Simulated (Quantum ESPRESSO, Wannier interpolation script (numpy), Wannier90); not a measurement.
# Si2Mo: spin Hall conductivity from Wannier functions, part 2 of 2

How well does Si2Mo turn a charge current into a spin current?

Quantum ESPRESSO and Wannier90; PBE, plane waves, spinors with spin–orbit coupling; Wannier interpolation.

So far. Step 2 (The state with spin–orbit coupling): The run, held to time reversal, converged; its Fermi energy lies at 16.04 eV on this program's zero.

The database entry behind the starting cell is an old determination (1927), so it need not match the best structure at ambient conditions.

### 7. Check of the interpolation

Level of this step: PBE plane-wave DFT on spinors with spin-orbit coupling, PseudoDojo norm-conserving fully relativistic potentials; Wannier interpolation (Wannier90).

Before any sum the model is held against the path.

w.win reads:

```
(the same file with)
geninterp = true
```

Started as:

```bash
$ OMP_NUM_THREADS=1 postw90.x w > geninterp.out
```

The log of the run:

```text
[excerpt: banners, tables of k-points and intermediate centres left out]
                                    SYSTEM
                                    ------
                              Lattice Vectors (Ang)
                    a_1    -1.600000   1.600000   3.930500
                    a_2     1.600000  -1.600000   3.930500
                    a_3     1.600000   1.600000  -3.930500
                   Unit Cell Volume:      40.24832  (Ang^3)
                        Reciprocal-Space Vectors (Ang^-1)
                    b_1     0.000000   1.963495   0.799286
                    b_2     1.963495   0.000000   0.799286
                    b_3     1.963495   1.963495  -0.000000
 *----------------------------------------------------------------------------*
 |   Site       Fractional Coordinate          Cartesian Coordinate (Ang)     |
 +----------------------------------------------------------------------------+
 | si   1   0.33300   0.33300  -0.00000   |    0.00000  -0.00000   2.61771    |
 | si   2   0.66700   0.66700  -0.00000   |   -0.00000   0.00000   5.24329    |
 | mo   1   0.00000   0.00000   0.00000   |    0.00000   0.00000   0.00000    |
 *----------------------------------------------------------------------------*
 *-------------------------------- POSTW90 -----------------------------------*
 |  Number of Wannier Functions               :                34             |
 |  Number of electrons per state             :                 1             |
 |  Scissor shift applied to conduction bands :             0.000             |
 |  Number of valence bands                   :       not defined             |
 |  Fermi energy (eV)                         :             0.000             |
 |  Output verbosity (1=low, 5=high)          :                 1             |
[... cut ...]
 *----------------------------------------------------------------------------*
 *----------------------------------------------------------------------------*
 *------------------------Generic Band Interpolation--------------------------*
 |  Compute Properties at given k-points      :                 T             |
 |  Calculate band gradients                  :                 F             |
 |  Write data into a single file             :                 T             |
 *----------------------------------------------------------------------------*
 *---------------------------------- K-MESH ----------------------------------*
 +----------------------------------------------------------------------------+
 |                    Distance to Nearest-Neighbour Shells                    |
 |                    ------------------------------------                    |
 |          Shell             Distance (Ang^-1)          Multiplicity         |
 |          -----             -----------------          ------------         |
 +----------------------------------------------------------------------------+
 | The b-vectors are chosen automatically                                     |
 | The following shells are used:                       1,  2                 |
 +----------------------------------------------------------------------------+
 |                        Shell   # Nearest-Neighbours                        |
 |                        -----   --------------------                        |
 |                          1               2                                 |
 |                          2               8                                 |
 +----------------------------------------------------------------------------+
 | Completeness relation is fully satisfied [Eq. (B1), PRB 56, 12847 (1997)]  |
 +----------------------------------------------------------------------------+
 |                  b_k Vectors (Ang^-1) and Weights (Ang^2)                  |
 |                  ----------------------------------------                  |
 |            No.         b_k(x)      b_k(y)      b_k(z)        w_b           |
 |            ---        --------------------------------     --------        |
 +----------------------------------------------------------------------------+
 |                           b_k Directions (Ang^-1)                          |
 |                           -----------------------                          |
 |            No.           x           y           z                         |
 |            ---        --------------------------------                     |
 +----------------------------------------------------------------------------+
 Reading restart information from file w.chk :
 written on   at 02:34:02 ... done
 *---------------------------------------------------------------------------*
 |                      Generic Band Interpolation routines                  |
 *---------------------------------------------------------------------------*
 |                                All done.                                  |
 *---------------------------------------------------------------------------*
 *===========================================================================*
 *===========================================================================*
 All done: postw90 exiting
```

Wannier model against the run's bands. The electronic bands at the labelled points (eV, zero at the Fermi level; # counts the bands kept):

```csv
point,#7,#8,#9,#10,#11,#12,#13,#14
Γ,-2.63,-2.63,-2.57,-2.57,0.48,0.48,3.26,3.26
halfway,-2.63,-2.63,-2.35,-2.35,-1.64,-1.64,2.89,2.89
X,-4.44,-4.44,-3.00,-3.00,-1.08,-1.08,2.38,2.38
halfway,-3.53,-3.53,-2.68,-2.68,-1.36,-1.36,1.26,1.26
P,-2.72,-2.72,-2.04,-2.04,-1.96,-1.96,0.31,0.31
halfway,-3.12,-3.12,-1.85,-1.85,-1.75,-1.75,0.44,0.44
N,-2.56,-2.56,-2.44,-2.44,-0.45,-0.45,2.33,2.33
halfway,-2.16,-2.16,-1.99,-1.99,-1.16,-1.16,1.63,1.63
Γ,-2.63,-2.63,-2.57,-2.57,0.48,0.48,3.26,3.26
halfway,-2.08,-2.08,-2.03,-2.03,0.55,0.55,1.70,1.70
M,-0.56,-0.56,-0.52,-0.52,-0.48,-0.48,-0.42,-0.42
```

The same for DFT:

```csv
point,#7,#8,#9,#10,#11,#12,#13,#14
Γ,-2.63,-2.63,-2.57,-2.57,0.48,0.48,3.12,3.12
X,-4.44,-4.44,-3.00,-3.00,-1.08,-1.08,2.38,2.38
P,-2.74,-2.74,-2.04,-2.04,-1.96,-1.96,0.28,0.28
N,-2.56,-2.56,-2.44,-2.44,-0.45,-0.45,2.33,2.33
Γ,-2.63,-2.63,-2.57,-2.57,0.48,0.48,3.12,3.12
M,-0.56,-0.56,-0.52,-0.52,-0.48,-0.48,-0.42,-0.42
```

Numbers from this step:

```
miss along the path near the Fermi energy, r.m.s.  : 0.0101 eV
miss along the path near the Fermi energy, largest : 0.0305 eV
```

### 8. Berry-phase sums

Now the model is summed over the zone. Several meshes show the convergence; the finer ones use the symmetry of the state to skip equivalent points.

A script takes Wannier90's subspace and gauge as they are, with no iterations of its own, and reads the exact spin matrices. Pairs of states closer than 0.02 eV are damped in the spin and orbital sums (the key broadening serves the optics alone). Meshes are rounded to multiples of the Wannier mesh, and the results are averaged over the point group, which imposes its zeros and equalities. 

berry.in reads:

```
seed = w
model = wannier90
reduce_mesh = true
fermi_energy = 16.03773
temperature = 300
threads = 4
electrons = 14
meshes = 18 18 18  42 42 42  66 66 66
outer_window = 2.43 46.07
frozen_window = 2.43 19.04
broadening = 0.1
```

Started as:

```bash
$ python berry.py berry.in
```

The log of the run:

```text
Wannier interpolation of Berry-phase quantities

 bands 70, functions 34, k-points 216 (6 6 6), neighbours 10
 states in the outer window: 56 to 68; frozen: 14 to 20
 subspace: Omega_I = 33.6928 A^2 [...]; least singular value of the projections 1.18e-01; [...]; share on the trial orbitals 0.9274
 total spread 63.8227 A^2
   n      centre (A)                     spread (A^2)
   1    0.0000    0.0000    2.6223     1.3193
   2    0.0000    0.0000    2.6223     1.3193
   3    0.0000    0.0000    2.8856     1.3572
   4    0.0000    0.0000    2.8856     1.3572
   5    0.0000    0.0000    2.3899     1.4150
   6    0.0000    0.0000    2.3899     1.4150
[...]
sums are averaged over 32 operations of the point group (16 with time reversal)
 Fermi level of the model for 14 electrons at 300 K: 16.0990 eV (+61 meV from the typed one)
 model ready after 13 s

 anomalous Hall conductivity at the Fermi level (S/cm)
   mesh            T = 0: yz          zx          xy    |  T: yz          zx          xy       seconds   points summed
   18   18   18          0.0         0.0         0.0  |         0.0         0.0         0.0       5.7      5832
   42   42   42          0.0         0.0         0.0  |         0.0         0.0         0.0       8.3      8640
   66   66   66          0.0         0.0         0.0  |         0.0         0.0         0.0      25.1     27216
 mesh 18 18 18: spin Hall z:xy x:yz y:zx     -82.6       1.5     -11.9; orbital    1994.7    2532.1    2744.4; Nernst   0.000   0.000   0.000
 mesh 42 42 42: spin Hall z:xy x:yz y:zx     -77.8       1.7      -6.7; orbital    1992.7    2531.9    2745.4; Nernst   0.000   0.000   0.000
 mesh 66 66 66: spin Hall z:xy x:yz y:zx     -78.9       1.6      -7.3; orbital    1992.1    2531.9    2746.0; Nernst   0.000   0.000   0.000
 largest part removed by the averaging on the shifted mesh 18 18 18 (noise of model and mesh): ahc 0, shc 8, ohc 84

 at the Fermi level, T = 300 K: states below 14.000, density of states 0.262 /eV a cell
[...]
plasma energies xx yy zz (eV):    2.315    2.315    2.881
[...]
spin Hall conductivity ((hbar/e) S/cm); rows current, columns field
   x         0.0        0.0        0.0
             0.0        0.0        1.6
             0.0        7.3        0.0
   y         0.0        0.0       -1.6
             0.0        0.0        0.0
            -7.3        0.0        0.0
   z         0.0      -78.9        0.0
            78.9        0.0        0.0
             0.0        0.0        0.0
 orbital (atom-centred) Hall conductivity ((hbar/e) S/cm); rows current, columns field
   x         0.0        0.0        0.0
             0.0        0.0     2531.9
             0.0    -2746.0        0.0
   y         0.0        0.0    -2531.9
             0.0        0.0        0.0
          2746.0        0.0        0.0
   z         0.0     1992.1        0.0
         -1992.1        0.0        0.0
             0.0        0.0        0.0
[...]
done after 52 s
```

It took 53 s on 4 threads; peak memory 0.82 GiB; 3 min of CPU time.

Counting electrons on the dense mesh moves the Fermi energy by +61 meV from the typed one; the mesh and smearing of the self-consistent run and the miss of the model all enter. All sums of the script use the moved value.

The model follows the run's bands within 1.5 eV of the Fermi energy to 10 meV r.m.s. and 30 meV at worst, inside the 50 and 400 meV that were set as limits.

On the meshes from coarse to fine the spin Hall component z:xy at 300 K reads -83, -78 and -79 (hbar/e) S/cm. The last step changes it by about 1 %, so at the Fermi energy the sum has settled for this model.

T = 300 K, mesh [66, 66, 66]. Table of spin Hall conductivity by shift of the Fermi energy, zero at the neutral filling; values in (hbar/e) S/cm:

```csv
shift of the Fermi energy (eV),z:xy,x:yz,y:zx
-1.50,-141,-116,-105
-1.40,-124,-149,-136
-1.30,-108,-137,-122
-1.20,-91.9,-115,-96.8
-1.10,-80.2,-95,-76.2
-1.00,-73.6,-80.7,-62.7
-0.90,-69.6,-71.1,-53.1
-0.80,-65.2,-62.8,-43.6
-0.65,-52,-24.8,-20.4
-0.55,-58.7,-12.1,-8.9
-0.45,-87.6,-13.7,-7.9
-0.35,-91.9,-8.6,-9.7
-0.25,-89.7,-5.3,-10.3
-0.15,-85.9,-2.7,-9.8
-0.05,-81.2,0.1,-8.1
0.00,-78.9,1.6,-7.3
0.05,-76.1,3.2,-5.9
0.15,-70,6.7,-2.9
0.25,-63.5,10.9,0.9
0.35,-55.5,17,7
0.45,-44,27.1,17
0.55,-28.8,38.3,38.9
0.65,-47.1,31.1,34.8
0.80,-53.8,6.1,12.7
0.90,-51.2,-29.7,-25.8
1.00,-90,-27.3,-21.8
1.10,-125,-24.5,-17.3
1.20,-124,-21.8,-12.7
1.30,-132,-20.4,-9.3
1.40,-141,-19,-6.1
1.50,-150,-17.8,-3.5
```

Lorentzian half width 0.1 eV; sound only where both levels lie in the frozen window. The interband conductivity by photon energy:

```csv
photon energy (eV),Re xx = Re yy (S/cm),Re zz (S/cm)
0.0000,294,346
0.2500,355,362
0.5000,459,412
0.7500,622,537
1.0000,831,783
1.2500,1167,1340
1.5000,1322,2452
1.7500,1459,3727
2.0000,1897,5457
2.2500,3700,10507
2.5000,5121,14514
2.7500,5818,15922
3.0000,6704,14262
3.2500,7652,12065
3.5000,10305,11233
3.7500,14286,12043
4.0000,17006,12511
4.2500,16876,10286
4.5000,14265,9910
4.7500,12299,8816
5.0000,12072,8032
5.2500,12282,8174
5.5000,12596,9897
5.7500,13125,10868
6.0000,13390,10864
```

### 9. Spin Hall conductivity by postw90

postw90 gives one component by its own formula, as a check of size and sign.

w.win reads:

```
(the same file with)
berry = true
berry_task = shc
shc_method = qiao
berry_kmesh = 18 18 18
shc_alpha = 1
shc_beta = 2
shc_gamma = 3
kubo_adpt_smr = false
kubo_smr_fixed_en_width = 0.05
fermi_energy_min = 15.0377
fermi_energy_max = 17.0377
fermi_energy_step = 0.1
```

Started as:

```bash
$ OMP_NUM_THREADS=1 mpirun -n 4 postw90.x w > shc.out
```

The log of the run:

```text
[excerpt: banners, tables of k-points and intermediate centres left out]
                                    SYSTEM
                                    ------
                              Lattice Vectors (Ang)
                    a_1    -1.600000   1.600000   3.930500
                    a_2     1.600000  -1.600000   3.930500
                    a_3     1.600000   1.600000  -3.930500
                   Unit Cell Volume:      40.24832  (Ang^3)
                        Reciprocal-Space Vectors (Ang^-1)
                    b_1     0.000000   1.963495   0.799286
                    b_2     1.963495   0.000000   0.799286
                    b_3     1.963495   1.963495  -0.000000
 *----------------------------------------------------------------------------*
 |   Site       Fractional Coordinate          Cartesian Coordinate (Ang)     |
 +----------------------------------------------------------------------------+
 | si   1   0.33300   0.33300  -0.00000   |    0.00000  -0.00000   2.61771    |
 | si   2   0.66700   0.66700  -0.00000   |   -0.00000   0.00000   5.24329    |
 | mo   1   0.00000   0.00000   0.00000   |    0.00000   0.00000   0.00000    |
 *----------------------------------------------------------------------------*
 *-------------------------------- POSTW90 -----------------------------------*
 |  Number of Wannier Functions               :                34             |
 |  Number of electrons per state             :                 1             |
 |  Scissor shift applied to conduction bands :             0.000             |
 |  Number of valence bands                   :       not defined             |
 |  Fermi energy     :      21 steps from   15.038 to   17.038 eV             |
 |  Output verbosity (1=low, 5=high)          :                 1             |
[... cut ...]
 +----------------------------------------------------------------------------+
 | Completeness relation is fully satisfied [Eq. (B1), PRB 56, 12847 (1997)]  |
 +----------------------------------------------------------------------------+
 |                  b_k Vectors (Ang^-1) and Weights (Ang^2)                  |
 |                  ----------------------------------------                  |
 |            No.         b_k(x)      b_k(y)      b_k(z)        w_b           |
 |            ---        --------------------------------     --------        |
 +----------------------------------------------------------------------------+
 |                           b_k Directions (Ang^-1)                          |
 |                           -----------------------                          |
 |            No.           x           y           z                         |
 |            ---        --------------------------------                     |
 +----------------------------------------------------------------------------+
 Reading restart information from file w.chk :
 written on   at 02:34:02 ... done
 Reading overlaps from w.mmn in get_AA_R
 Reading spin matrices from w.spn in get_SS_R : Created
 Reading spin matrices from w.spn in get_SHC_R : Created
 Reading overlaps from w.mmn in get_SHC_R
 Properties calculated in module  b e r r y
   * Spin Hall Conductivity
     Qiao's SHC (Phys.Rev.B 98.214402)
     Fermi energy scan
 Calculation started
   k-points       wall      diff
 Interpolation grid: 18 18 18
 Using fixed smearing
       fixed smearing width    0.050 eV
 Output data files related to Spin Hall conductivity:
   * w-shc-fermiscan.dat
 All done: postw90 exiting
```

T = 0 K, mesh [18, 18, 18]. Table of spin Hall conductivity, z:xy by shift of the Fermi energy, zero at the Fermi energy typed for the model:

```csv
shift of the Fermi energy (eV),"spin Hall conductivity, z:xy ((hbar/e) S/cm)"
-1.000,-63.7
-0.900,-111
-0.800,-59.6
-0.700,-66.2
-0.600,-79
-0.500,-65.9
-0.400,-64.7
-0.300,-128
-0.200,-83.7
-0.100,-90.1
0.000,-103
0.100,-101
0.200,-54.8
0.300,-56.5
0.400,-122
0.500,-2.6
0.600,13.5
0.700,-36.6
0.800,-38.3
0.900,-35.8
1.000,-80.6
```

The scan is centred on the Fermi energy typed for the model. At zero temperature and on this coarse mesh it is a rough check: at zero shift it gives -103, and the dense sum at 300 K gave -78.9 for this component, at a Fermi energy moved by +61 meV. The two also damp close pairs of states differently (0.05 and 0.02 eV), which matters where spin–orbit splittings are that small.

### 10. Size in conductance quanta

The volume an atom is 13.42 Å³, and its cube root, d = 2.38 Å, serves as a length scale. One conductance quantum over that length gives (e²/h)/d = 3.874×10⁻⁵ S / 2.38×10⁻⁸ cm = 1628 S/cm. The computed -79 (ħ/e) × S/cm is -0.05 of that. For a sample with a resistivity of 50 μΩ cm (σ = 2×10⁴ S/cm, a value assumed for the example) the spin Hall angle, θ = (2e/ħ) σ_s/σ, would be 2 × -79/20000 = -0.79 %; authors who leave out the factor 2 quote half of that.

### 11. Results

```json
{"spin Hall conductivity z:xy (spin:current,field) at 300 K": "-79 (hbar/e) S/cm", "Wannier functions": "34, miss along the path 10 meV r.m.s. near the Fermi energy"}
```

What this shows: The spin Hall conductivity z:xy is -79 (hbar/e) S/cm, a small value. Within ±1.0 eV this spin Hall component is largest in size, about -92, with the Fermi energy shifted by -0.35 eV; away from zero shift the mesh wasn't checked. Only the intrinsic part is computed; wherever there are carriers, scattering adds side-jump and skew parts of either sign.

[Logs and program files are shortened in this print: banners, set-up blocks, solver, clock and traceback lines can be left out without a mark of their own.]

[Logs are printed without paths, hosts, clocks, repeated set-up lines and the standing remarks that a program may print on its own settings, such as how far it seeks lower states.]

[Hosts, paths, dates, database ids (printed as entryN), source tags and the programs' standing remarks are cut or masked in the printed files.]

[Where a cell is said to come from a database of computed structures, the database is the Materials Project.]

[Lattice constants of own cells that a recipe calls measured were typed without a cited source.]

[This study's Quantum ESPRESSO runs used version 7.5.]
